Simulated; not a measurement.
## The self-interstitial Y_i (4-fold void) in YF3 (Pnma) at charge +1

How does the lattice of YF3 (Pnma) respond to Y_i (4-fold void) at charge +1, and which states lie at the filling edge? The model is a cell of 64 host atoms with 1 Y put in.

Method: plane-wave PAW DFT, PBEsol; relaxation and single points of a defect supercell at fixed charge in a uniform background.

## (1) The structure

The cell holds 65 atoms: 17 Y and 48 F. Its edges and angles: a = 9.320 Å, b = 9.320 Å, c = 8.738 Å, α = 90.0°, β = 90.0°, γ = 85.6°. It derives from YF3 (space group Pnma). Nearest the centre at fractional (0.287, 0.217, 0.002): Y65 at 0.00 Å, F9 at 1.80 Å, F43 at 1.81 Å, F53 at 1.81 Å, F19 at 1.82 Å, F63 at 2.27 Å, Y7 at 2.59 Å, Y37 at 2.59 Å. The cell carries charge +1.

Screening for the image-charge correction: ε∞ = (2.82, 2.74, 2.68), ε0 = (10.04, 9.91, 15.72), from a response run on this crystal (DFPT, PBEsol) at that run's own cell.

The cell's shortest repeat is 8.7 Å.

The run is spin-polarised, with the moment locked to 2 μB.

## (2) Relaxing the atoms, PBEsol

Each atom starts 0.05 Å or so off its site in a random direction. Forces are taken at one point at (¼, ¼, ¼). The cell holds 1 electron fewer than the neutral one, with a uniform background that keeps it neutral on the whole. The moment is locked at 2 μB to get this spin state; other moments, where tried, are runs of their own.

The input, qp1_M2.relax/input.yaml:

```yaml
crystal:
  lattice:
    - [6.33103595, 6.83936158, 0.0]
    - [-6.33103595, 6.83936158, 0.0]
    - [0.0, 0.0, 8.73806167]
  atoms:
    - { symbol: "Y", position: [0.19045052, 0.55954948, 0.46932742] }
    - { symbol: "Y", position: [0.69045052, 0.05954948, 0.46932742] }
    - { symbol: "Y", position: [0.05954948, 0.19045052, 0.21932742] }
    - { symbol: "Y", position: [0.55954948, 0.69045052, 0.21932742] }
    - { symbol: "Y", position: [0.44045052, 0.30954948, 0.28067258] }
    - { symbol: "Y", position: [0.94045052, 0.80954948, 0.28067258] }
    - { symbol: "Y", position: [0.30954948, 0.94045052, 0.03067258] }
    - { symbol: "Y", position: [0.80954948, 0.44045052, 0.03067258] }
    - { symbol: F, position: [0.30095837, 0.13589913, 0.1890046] }
    - { symbol: F, position: [0.80095837, 0.63589913, 0.1890046] }
    - { symbol: F, position: [0.44904163, 0.11410087, 0.4390046] }
    - { symbol: F, position: [0.94904163, 0.61410087, 0.4390046] }
    - { symbol: F, position: [0.36410087, 0.69904163, 0.0609954] }
    - { symbol: F, position: [0.86410087, 0.19904163, 0.0609954] }
    - { symbol: F, position: [0.38589913, 0.55095837, 0.3109954] }
    - { symbol: F, position: [0.88589913, 0.05095837, 0.3109954] }
    - { symbol: F, position: [0.38655222, 0.86344778, 0.29472565] }
    - { symbol: F, position: [0.88655222, 0.36344778, 0.29472565] }
    - { symbol: F, position: [0.36344778, 0.38655222, 0.04472565] }
    - { symbol: F, position: [0.86344778, 0.88655222, 0.04472565] }
    - { symbol: F, position: [0.13655222, 0.11344778, 0.45527435] }
    - { symbol: F, position: [0.63655222, 0.61344778, 0.45527435] }
    - { symbol: F, position: [0.11344778, 0.63655222, 0.20527435] }
    - { symbol: F, position: [0.61344778, 0.13655222, 0.20527435] }
    - { symbol: F, position: [0.11410087, 0.94904163, 0.1890046] }
    - { symbol: F, position: [0.61410087, 0.44904163, 0.1890046] }
    - { symbol: F, position: [0.13589913, 0.80095837, 0.4390046] }
    - { symbol: F, position: [0.63589913, 0.30095837, 0.4390046] }
    - { symbol: F, position: [0.05095837, 0.38589913, 0.0609954] }
    - { symbol: F, position: [0.55095837, 0.88589913, 0.0609954] }
    - { symbol: F, position: [0.19904163, 0.36410087, 0.3109954] }
    - { symbol: F, position: [0.69904163, 0.86410087, 0.3109954] }
    - { symbol: "Y", position: [0.19045052, 0.55954948, 0.96932742] }
    - { symbol: "Y", position: [0.69045052, 0.05954948, 0.96932742] }
    - { symbol: "Y", position: [0.05954948, 0.19045052, 0.71932742] }
    - { symbol: "Y", position: [0.55954948, 0.69045052, 0.71932742] }
    - { symbol: "Y", position: [0.44045052, 0.30954948, 0.78067258] }
    - { symbol: "Y", position: [0.94045052, 0.80954948, 0.78067258] }
    - { symbol: "Y", position: [0.30954948, 0.94045052, 0.53067258] }
    - { symbol: "Y", position: [0.80954948, 0.44045052, 0.53067258] }
    - { symbol: F, position: [0.30095837, 0.13589913, 0.6890046] }
    - { symbol: F, position: [0.80095837, 0.63589913, 0.6890046] }
    - { symbol: F, position: [0.44904163, 0.11410087, 0.9390046] }
    - { symbol: F, position: [0.94904163, 0.61410087, 0.9390046] }
    - { symbol: F, position: [0.36410087, 0.69904163, 0.5609954] }
    - { symbol: F, position: [0.86410087, 0.19904163, 0.5609954] }
    - { symbol: F, position: [0.38589913, 0.55095837, 0.8109954] }
    - { symbol: F, position: [0.88589913, 0.05095837, 0.8109954] }
    - { symbol: F, position: [0.38655222, 0.86344778, 0.79472565] }
    - { symbol: F, position: [0.88655222, 0.36344778, 0.79472565] }
    - { symbol: F, position: [0.36344778, 0.38655222, 0.54472565] }
    - { symbol: F, position: [0.86344778, 0.88655222, 0.54472565] }
    - { symbol: F, position: [0.13655222, 0.11344778, 0.95527435] }
    - { symbol: F, position: [0.63655222, 0.61344778, 0.95527435] }
    - { symbol: F, position: [0.11344778, 0.63655222, 0.70527435] }
    - { symbol: F, position: [0.61344778, 0.13655222, 0.70527435] }
    - { symbol: F, position: [0.11410087, 0.94904163, 0.6890046] }
    - { symbol: F, position: [0.61410087, 0.44904163, 0.6890046] }
    - { symbol: F, position: [0.13589913, 0.80095837, 0.9390046] }
    - { symbol: F, position: [0.63589913, 0.30095837, 0.9390046] }
    - { symbol: F, position: [0.05095837, 0.38589913, 0.5609954] }
    - { symbol: F, position: [0.55095837, 0.88589913, 0.5609954] }
    - { symbol: F, position: [0.19904163, 0.36410087, 0.8109954] }
    - { symbol: F, position: [0.69904163, 0.86410087, 0.8109954] }
    - { symbol: "Y", position: [0.287349, 0.217469, 0.00173] }
  host:
    repeats: [1, 1, 2]
    atoms:
      - { symbol: "Y", position: [0.19045052, 0.55954948, 0.93865484] }
      - { symbol: "Y", position: [0.69045052, 0.05954948, 0.93865484] }
      # ... 30 more atoms of the perfect host
total_charge: 1
basis:
  ecutwfc: 420
  xc_grid: 2
hamiltonian:
  xc: pbesol
kpoints:
  mp_grid: { grid: [1, 1, 1], shift: [0.25, 0.25, 0.25] }
magnetization:
  spin_polarized: true
  initial_magnetization: 2
  spin_locking: { lock_magnetization: hard }
scf:
  occupations: { method: fixed }
  max_iter: 60
output:
  forces: true
  charged_corrections:
    epsilon: [2.82, 2.74, 2.68]
    static_epsilon: [10.04, 9.91, 15.72]
    defect_position: [0.287349, 0.217469, 0.00173]
relax:
  f_tol: 0.02
  max_steps: 80
  random_displacement: { amplitude: 0.05, seed: 8766 }
checkpoint:
  write: "../qp1_M2.relax.run"
  compress: false
  write_wavefunctions: true
  write_every: 100000
```

Started as:

```console
dft run input.yaml --threads 4 --pin off --max-ram 7536MiB --backend cpu --events-out ev --progress --plain --runs-dir out
```

Numbers of over 12 decimals in the logs are rounded to 6 here.

Log:

```text
[... repeated set-up lines and file paths are left out, and long positions are rounded to six places ...]
Engine: dft, aarch64-unknown-linux-gnu
Pseudopotentials: kind: paw
Pseudopotential: Y, paw, valence charge 11, recommended cutoff 420 eV (normal), Y.paw
Pseudopotential: F, paw, valence charge 7, recommended cutoff 420 eV (normal), F.paw
Functional definition: PBEsol
  exchange = pbesol_x
  correlation = pbesol_c
Crystal: 65 atoms, lattice volume = 756.720 Å³
Basis set: ecut = 420 eV, 14795 PW (Γ), exchange–correlation on 128×128×120 points (8 copies of the dense FFT grid, shifted against one another)
Bands: 327, of which v1, the nominal top of the filled ones, is band 261 counted from 1 (260 counted from 0)
Symmetry: 1 space group operations
k-points: 1
Non-local potential: Y, projectors of the file, l = 0: 3, l = 1: 2, l = 2: 2, l = 3: 1
Non-local potential: F, projectors of the file, l = 0: 2, l = 1: 2, l = 2: 1
PAW form: soft (Blöchl's): semilocal exchange-correlation on the pseudo side does not see the compensation charge
PAW frozen core: Y, regenerated for the run's functional, and the local potential with it (the file was generated under x = pbe(κ = 0.804, μ = 0.219515), c = pbe(β = 0.066725))
PAW frozen core: F, regenerated for the run's functional, and the local potential with it (the file was generated under x = pbe(κ = 0.804, μ = 0.219515), c = pbe(β = 0.066725))
PAW one-centre angular grid: Y, 590 points (default); XC on 64 Gauss nodes
PAW one-centre angular grid: F, 110 points (default); XC on 64 Gauss nodes
Initial density: superposition of atomic densities (chi_scale 0.1, normalization cell, long waves kept (reshape's long-wave potential 0.60 eV rms))
Starting moments: Σ|m| = 2 μB on 65 of 65 sites
Initial wavefunctions: pseudopotential atomic-orbital guess
Functional: x = pbesol(κ = 0.804, μ = 0.123457), c = pbesol(β = 0.046)
SCF iter   1: F=—  HF=-103104.988688 eV  |F-HF|=—  |Δ(HF+E_count)|=         —  Δρ=6.94e-2 (↑6.33e-2 ↓6.94e-2)  dr2=2.11e2  dr2_m=9.21e-1  M=2.000 μB ∫|m|=2.117 μB  β_m=0.30  ethr=3.10e-3  ⟨swp⟩=5.0  Hψ=1996  notcnv=0  defer=126
preconditioner: auto → Resta (q_TF=auto, 2.565 Å⁻¹)  ε∞=4.5  [insulator: Δε(μ)=0.033 eV  Ē_g=15.826 eV  n_scr=218 (ndim 8)  ℏωp=29.6 eV  f_vac=0.000  ε∞_Penn≈4.5]
spin=Collinear: Resta preconditioning applied to the charge; magnetization (m = ρ↑ − ρ↓) channel mixes plain (no charge-response kernel on spin).
SCF iter   2: F=—  HF=-103074.313593 eV  |F-HF|=—  |Δ(HF+E_count)|=    3.07e1  Δρ=2.61e-2 (↑2.61e-2 ↓2.38e-2)  dr2=2.86e1  dr2_m=4.39e-1  M=2.000 μB ∫|m|=2.174 μB  β_m=0.36  ethr=3.10e-3  ⟨swp⟩=3.0  Hψ=1242  notcnv=0  defer=126
SCF iter   3: F=—  HF=-103068.097722 eV  |F-HF|=—  |Δ(HF+E_count)|=    6.22e0  Δρ=1.37e-2 (↑1.37e-2 ↓1.23e-2)  dr2=9.02e0  dr2_m=1.12e-1  M=2.000 μB ∫|m|=2.105 μB  β_m=0.51  ethr=3.10e-3  ⟨swp⟩=3.0  Hψ=994  notcnv=0  defer=127
SCF iter   4: F=—  HF=-103065.525087 eV  |F-HF|=—  |Δ(HF+E_count)|=    2.57e0  Δρ=4.98e-3 (↑4.98e-3 ↓4.43e-3)  dr2=9.25e-1  dr2_m=1.09e-2  M=2.000 μB ∫|m|=2.054 μB  β_m=0.55  ethr=1.73e-3  ⟨swp⟩=3.0  Hψ=1244  notcnv=0  defer=124
SCF iter   5: F=—  HF=-103065.397346 eV  |F-HF|=—  |Δ(HF+E_count)|=   1.28e-1  Δρ=2.59e-3 (↑2.59e-3 ↓2.32e-3)  dr2=1.56e-1  dr2_m=4.32e-3  M=2.000 μB ∫|m|=2.041 μB  β_m=0.77  ethr=1.77e-4  ⟨swp⟩=3.0  Hψ=1222  notcnv=0  defer=128
SCF iter   6: F=—  HF=-103065.424948 eV  |F-HF|=—  |Δ(HF+E_count)|=   2.76e-2  Δρ=5.97e-4 (↑5.97e-4 ↓5.56e-4)  dr2=8.67e-3  dr2_m=1.53e-4  M=2.000 μB ∫|m|=2.041 μB  β_m=0.85  ethr=3.00e-5  ⟨swp⟩=3.5  Hψ=1033  notcnv=0  defer=128
SCF iter   7: F=—  HF=-103065.430884 eV  |F-HF|=—  |Δ(HF+E_count)|=   5.94e-3  Δρ=4.49e-4 (↑4.45e-4 ↓4.49e-4)  dr2=3.59e-3  dr2_m=5.18e-6  M=2.000 μB ∫|m|=2.041 μB  β_m=0.76  ethr=1.66e-6  ⟨swp⟩=2.0  Hψ=1160  notcnv=0  defer=128
SCF iter   8: F=—  HF=-103065.430885 eV  |F-HF|=—  |Δ(HF+E_count)|=   9.21e-7  Δρ=9.27e-5 (↑9.27e-5 ↓8.42e-5)  dr2=1.75e-4  dr2_m=4.43e-6  M=2.000 μB ∫|m|=2.040 μB  β_m=0.87  ethr=6.88e-7  ⟨swp⟩=2.0  Hψ=1026  notcnv=0  defer=128
SCF iter   9: F=—  HF=-103065.431032 eV  |F-HF|=—  |Δ(HF+E_count)|=   1.47e-4  Δρ=4.02e-5 (↑4.02e-5 ↓3.33e-5)  dr2=3.12e-5  dr2_m=6.57e-7  M=2.000 μB ∫|m|=2.040 μB  β_m=0.81  ethr=3.36e-8  ⟨swp⟩=2.0  Hψ=1049  notcnv=0  defer=128
SCF iter  10: F=-103065.431040 eV  HF=-103065.431039 eV  |F-HF|=7.58e-7  |Δ(HF+E_count)|=   6.92e-6  Δρ=1.37e-5 (↑1.33e-5 ↓1.37e-5)  dr2=4.15e-6  dr2_m=2.56e-8  M=2.000 μB ∫|m|=2.040 μB  ethr=1.92e-9  ⟨swp⟩=4.0  Hψ=1676  notcnv=0
SCF 1 converged in 10 iterations: F = -103065.431040 eV  dr2 = 4.15e-6
  greatest PAW one-centre occupation: 0.994 electrons in one spin orbital (limit 2), on the Y atom at site 64 (counted from 0), in its partial waves of l = 0
relax step   1: F+E_penalty+E_count = -103065.43104002 eV  Δ(F+E_penalty+E_count) = +0.000e0 eV  max|allowed force component| = 1.095e1 eV/Å  Δτ_max = 0.0000 Å  (10 SCF iters, dr2 threshold 1.00e-5 eV, accepted)
[... the SCF cycles and remarks between the steps are left out from here to the last step ...]
relax step   2: F+E_penalty+E_count = -103072.64197320 eV  Δ(F+E_penalty+E_count) = -7.211e0 eV  max|allowed force component| = 4.670e0 eV/Å  Δτ_max = 0.1904 Å  (7 SCF iters, dr2 threshold 1.00e-4 eV, accepted)
relax step   3: F+E_penalty+E_count = -103074.71059728 eV  Δ(F+E_penalty+E_count) = -2.069e0 eV  max|allowed force component| = 1.617e0 eV/Å  Δτ_max = 0.1997 Å  (7 SCF iters, dr2 threshold 1.00e-4 eV, accepted)
relax step   4: F+E_penalty+E_count = -103075.32091975 eV  Δ(F+E_penalty+E_count) = -6.103e-1 eV  max|allowed force component| = 2.767e-1 eV/Å  Δτ_max = 0.2000 Å  (6 SCF iters, dr2 threshold 1.00e-4 eV, accepted)
relax step   5: F+E_penalty+E_count = -103075.35030225 eV  Δ(F+E_penalty+E_count) = -2.938e-2 eV  max|allowed force component| = 4.353e-1 eV/Å  Δτ_max = 0.2000 Å  (7 SCF iters, dr2 threshold 4.78e-6 eV, accepted)
relax step   6: F+E_penalty+E_count = -103075.40018007 eV  Δ(F+E_penalty+E_count) = -4.988e-2 eV  max|allowed force component| = 1.577e-1 eV/Å  Δτ_max = 0.0767 Å  (6 SCF iters, dr2 threshold 1.18e-5 eV, accepted)
relax step   7: F+E_penalty+E_count = -103075.42362711 eV  Δ(F+E_penalty+E_count) = -2.345e-2 eV  max|allowed force component| = 9.431e-2 eV/Å  Δτ_max = 0.0598 Å  (6 SCF iters, dr2 threshold 3.26e-6 eV, accepted)
relax step   8: F+E_penalty+E_count = -103075.41232798 eV  Δ(F+E_penalty+E_count) = +1.130e-2 eV  max|allowed force component| = 1.845e-1 eV/Å  Δτ_max = 0.0786 Å  (7 SCF iters, dr2 threshold 1.17e-6 eV, rejected (line search))
relax step   9: F+E_penalty+E_count = -103075.42995220 eV  Δ(F+E_penalty+E_count) = -6.325e-3 eV  max|allowed force component| = 3.226e-2 eV/Å  Δτ_max = 0.0337 Å  (8 SCF iters, accepted)
relax step  10: F+E_penalty+E_count = -103075.43085212 eV  Δ(F+E_penalty+E_count) = -8.999e-4 eV  max|allowed force component| = 2.119e-2 eV/Å  Δτ_max = 0.0225 Å  (7 SCF iters, accepted)
SCF iter   1: F=—  HF=-103075.429821 eV  |F-HF|=—  |Δ(HF+E_count)|=         —  Δρ=2.15e-4 (↑2.15e-4 ↓1.79e-4)  dr2=7.22e-4  dr2_m=2.37e-5  M=2.000 μB ∫|m|=2.037 μB  β_m=0.30  ethr=2.44e-6  ⟨swp⟩=4.0  Hψ=1178  notcnv=0  defer=128
SCF iter   2: F=—  HF=-103075.429739 eV  |F-HF|=—  |Δ(HF+E_count)|=   8.24e-5  Δρ=1.42e-4 (↑1.42e-4 ↓1.22e-4)  dr2=3.03e-4  dr2_m=9.42e-6  M=2.000 μB ∫|m|=2.037 μB  β_m=0.57  ethr=1.38e-7  ⟨swp⟩=1.5  Hψ=701  notcnv=0  defer=122
SCF iter   3: F=—  HF=-103075.429676 eV  |F-HF|=—  |Δ(HF+E_count)|=   6.27e-5  Δρ=2.30e-5 (↑2.30e-5 ↓2.23e-5)  dr2=8.46e-6  dr2_m=3.16e-7  M=2.000 μB ∫|m|=2.037 μB  β_m=0.64  ethr=5.80e-8  ⟨swp⟩=2.0  Hψ=909  notcnv=0  defer=121
SCF iter   4: F=—  HF=-103075.431043 eV  |F-HF|=—  |Δ(HF+E_count)|=   1.37e-3  Δρ=1.00e-5 (↑1.00e-5 ↓8.89e-6)  dr2=1.63e-6  dr2_m=3.35e-8  M=2.000 μB ∫|m|=2.037 μB  β_m=0.66  ethr=1.62e-9  ⟨swp⟩=2.5  Hψ=1007  notcnv=0  defer=121
iter 5 did not close the SCF: its close was put off for a magnetic moment that had not settled (scf_convergence_deferred on its scf_iter line)
SCF iter   5: F=-103075.431043 eV  HF=-103075.431043 eV  |F-HF|=9.63e-9  |Δ(HF+E_count)|=   1.77e-8  Δρ=1.96e-6 (↑1.96e-6 ↓1.91e-6)  dr2=9.77e-8  dr2_m=1.10e-9  M=2.000 μB ∫|m|=2.037 μB  β_m=0.81  ethr=1.92e-11  ⟨swp⟩=2.5  Hψ=2182  notcnv=0
SCF iter   6: F=-103075.431043 eV  HF=-103075.431043 eV  |F-HF|=1.99e-9  |Δ(HF+E_count)|=   2.74e-8  Δρ=7.87e-7 (↑7.66e-7 ↓7.87e-7)  dr2=1.16e-8  dr2_m=1.16e-10  M=2.000 μB ∫|m|=2.037 μB  ethr=1.87e-11  ⟨swp⟩=2.0  Hψ=1494  notcnv=0
SCF 11 converged in 6 iterations: F = -103075.431043 eV  dr2 = 1.16e-8
relax step  11: F+E_penalty+E_count = -103075.43104254 eV  Δ(F+E_penalty+E_count) = -1.904e-4 eV  max|allowed force component| = 8.143e-3 eV/Å  Δτ_max = 0.0071 Å  (6 SCF iters, accepted)
NSCF: frozen V_eff on 1 k-points
the band table was solved once a step of the walk had ended and its energy, with any forces and stress, was formed, with the checks that follow a solve (2734 applications of the Hamiltonian). They found nothing against the state; [...]
SCF converged after 6 iterations
Stability checked in part: among states of this total moment the steps that led to this state did not find it unstable. No probe was made; neither looks for a lower state of another moment (fixed_total_moment; see scf.lower_state_search)
Magnetization: 2.0000 μB (262.0000 up, 260.0000 down)
Absolute magnetization: 2.0424 μB (∫|ρ↑−ρ↓|, with the PAW one-centre terms)
Spin contamination: 0.0026 ħ² per cell (⟨S²⟩ above its minimum at these occupations)
Per-site moments (μB) at R_I (Å): [(0.000324824, 0.925271), (0.000292907, 0.920887), (0.054564, 0.902822), [... 62 left out ...]
Free energy (F): -103075.431043 eV
Harris-Foulkes:  -103075.431043 eV  (|F-HF|=1.99e-9)
Internal energy: -103075.431043 eV  (E = F + TS)
E sigma→0 (E₀):  -103075.431043 eV
Fermi energy:    12.426141 (↑ 12.426141, ↓ 6.098869) eV
--- Per-component energies (eV) ---
  E_band       = -2406.539692
  E_kinetic    = 15131.684591
  E_local      = -32628.153371  (includes V_loc(G=0)·N_el)
  E_nonlocal   = 4410.345587
  E_hartree    = 11527.302983
  E_xc         = -6727.062359
  E_vxc        = -8282.450956  (∫ρ·V_xc dr)
  E_paw        = -56448.605166  (= ΣΔE_a)
  E_vpaw       = -4092.667890  (= ΣTr[D̂ρ^β])
  E_aug_tail   = 0.098195  (compensation charges beyond the density's cutoff)
  E_ewald      = -38345.607886
  E_core_change = 4.566384  (= ΣΔE_core)
  E_smearing   = -0.000000  (= −TS)
  E_closure    = 0.000000  (closes the sum)
  E_deformation_potential = 17.644342  (in the stress; not in F)
  Σ components = -103075.431043   (vs F -103075.431043, Δ=0.00e0)
--- Forces (eV/Å), atoms counted from 1 ---
  atom   1  Y      0.00123917     0.00091700    -0.00175723
  atom   2  Y      0.00031902    -0.00177673     0.00034306
  [... 4 atoms left out ...]
  atom   7  Y      0.00523694    -0.00419141     0.00487897
  [... 1 atom left out ...]
  atom   9  F      0.00046924     0.00580210     0.00179191
  [... 9 atoms left out ...]
  atom  19  F     -0.00009417    -0.00433462     0.00359344
  [... 9 atoms left out ...]
  atom  29  F     -0.00006847     0.00087722    -0.00006220
  [... 7 atoms left out ...]
  atom  37  Y      0.00480240     0.00152851    -0.00369856
  [... 3 atoms left out ...]
  atom  41  F      0.00061018    -0.00487202     0.00056308
  [... 1 atom left out ...]
  atom  43  F     -0.00031401     0.00417140     0.00057161
  [... 9 atoms left out ...]
  atom  53  F     -0.00005007     0.00312048    -0.00084247
  [... 9 atoms left out ...]
  atom  63  F      0.00071353     0.00814231     0.00533500
  [... 1 atom left out ...]
  atom  65  Y      0.00292691    -0.00563104    -0.00375355
  max |Σ_I F_I| component: 4.46e-5 eV/Å
--- Charged-cell corrections in eV (Makov–Payne, q = +1.000 e, ε = [10.040, 9.910, 15.720]) ---
  F (periodic)     = -103075.431043  (uncorrected; the corrections below are reported, never added to it)
  E_corr1          = +0.187644  (monopole, q²α_M/2ε̄L, of the cell on which ε is isotropic)
  F Makov-Payne    = -103075.243398  (F + E_corr1; no measured alignment; for a localised charge, not one spread in a band: unchecked)
  no potential alignment in this run, which stands beside a crystal: run the host's input off dft write-host-input, and read the two finished runs by dft place-levels (neither reads a slab, a wire or a sheet, whose cell leaves a vacuum)
--- Band table (eV) ---
  k-point 0 ↑: bands = ["-32.4809", "-32.4426", "-32.3927", "-32.3692", [... 319 left out ...] "16.1750", "16.2288", "16.2695", "16.2954"]
  k-point 0 ↓: bands = ["-32.4417", "-32.4158", "-32.3891", "-32.3669", [... 319 left out ...] "16.2305", "16.2731", "16.2986", "16.3130"]
--- Relaxed structure (11 steps of the walk, 10 accepted, 0 SCFs on fresh bases) ---
  F+E_penalty+E_count = -103075.43104254 eV   max|allowed force component| = 8.143e-3 eV/Å
  atoms:
    - { symbol: Y, position: [0.188566, 0.565009, 0.464554] }
    - { symbol: Y, position: [0.689925, 0.048945, 0.465567] }
    [... 4 atoms left out ...]
    - { symbol: Y, position: [0.305212, 0.926306, 0.048207] }
    [... 1 atom left out ...]
    - { symbol: F, position: [0.322262, 0.130984, 0.201711] }
    [... 9 atoms left out ...]
    - { symbol: F, position: [0.369806, 0.417163, 0.083665] }
    [... 9 atoms left out ...]
    - { symbol: F, position: [0.055840, 0.380709, 0.065440] }
    [... 7 atoms left out ...]
    - { symbol: Y, position: [0.477611, 0.298251, 0.731763] }
    [... 3 atoms left out ...]
    - { symbol: F, position: [0.292863, 0.143819, 0.711815] }
    [... 1 atom left out ...]
    - { symbol: F, position: [0.465439, 0.113236, 0.934836] }
    [... 9 atoms left out ...]
    - { symbol: F, position: [0.110231, 0.081006, 0.928019] }
    [... 9 atoms left out ...]
    - { symbol: F, position: [0.151997, 0.374098, 0.793643] }
    [... 1 atom left out ...]
    - { symbol: Y, position: [0.259454, 0.243005, -0.020053] }
```

Wall time 8 min (4 threads of Arm Neoverse N1, shared host); peak memory 2.8 GiB; 31 min of CPU time.

(Continued in part 2 of 3.)

[Logs are printed without paths, hosts, clocks, repeated set-up lines and the standing remarks that a program may print on its own settings, such as how far it seeks lower states.]

[Hosts, paths, dates, database ids (printed as entryN), source tags and the programs' standing remarks are cut or masked in the printed files.]

[A defect's name tells the site on which it was built; relaxed atoms can leave that site.]

[For some hosts the program warned that the k-mesh of the response run may be too coarse for force constants and the static dielectric constant; such warnings are not shown here.]
